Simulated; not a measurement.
Entries from a set of simulations; values are calculated unless marked as measured.

## Phonon-limited resistivity of Sr (Fm-3m)

Symmetry: Fm-3m, No. 225, cubic system. Conventional cell: a = 6.021 Å, b = 6.021 Å, c = 6.021 Å, α = 90.00°, β = 90.00°, γ = 90.00°. Nearest to Sr lie 12 Sr at 4.26 Å.

| Property | Result |
| --- | --- |
| method | DFT PBE, scalar-relativistic, plane waves, PAW |
| program | unnamed code |
| settings of one run | cutoff 420 eV, 16×16×16 k-mesh, Methfessel-Paxton occupations, smearing width 0.2 eV, 28×28×28 scattering mesh, 4×4×4 q-mesh |
| cost | 5 runs, 12 min in all on 4 threads of Arm Neoverse V2, shared host (the runs of this entry) |
| notes | The program’s warnings: eigensolver not converged. In the run quoted no mode is imaginary at the wavevectors of the 4×4×4 mesh; wavevectors off that mesh are interpolated. Only scattering by harmonic phonons counts; impurities, grain boundaries and thermal expansion are left out. |
| run | PBE, q 4×4×4, k 16×16×16, scattering 28×28×28 |
| coupling constant λ | 0.143 |
| log mean phonon energy ħω_log | 6.97 meV |
| states at the Fermi level | 1.01 states/eV/spin/cell |
| resistivity at 300 K | 22.9 μΩ cm |
| Drude plasma energy | 2.25 eV |
| resistivity times mean free path | 28.6 × 10⁻¹⁶ Ω m² |
| Hall coefficient at 300 K | 191 × 10⁻¹¹ m³/C |
| change between its two finest scattering meshes | λ 23 % |
| time of that run | 5.4 min |

On the last rung that gave a resistivity at the base settings (q 4×4×4, k 16×16×16, scattering 28×28×28), Sr (Fm-3m) has λ = 0.14 and a phonon-limited resistivity of 22.9 μΩ cm at 300 K. The Sommerfeld coefficient follows from γ = (π²/3) k_B² N(E_F)(1 + λ) with both spins counted, 5.46 with the factor and 4.78 without (mJ/(mol K²), run with q 4×4×4, k 16×16×16, scattering 28×28×28).

[Hosts, paths, dates, database ids (printed as entryN), source tags and the programs' standing remarks are cut or masked in the printed files.]
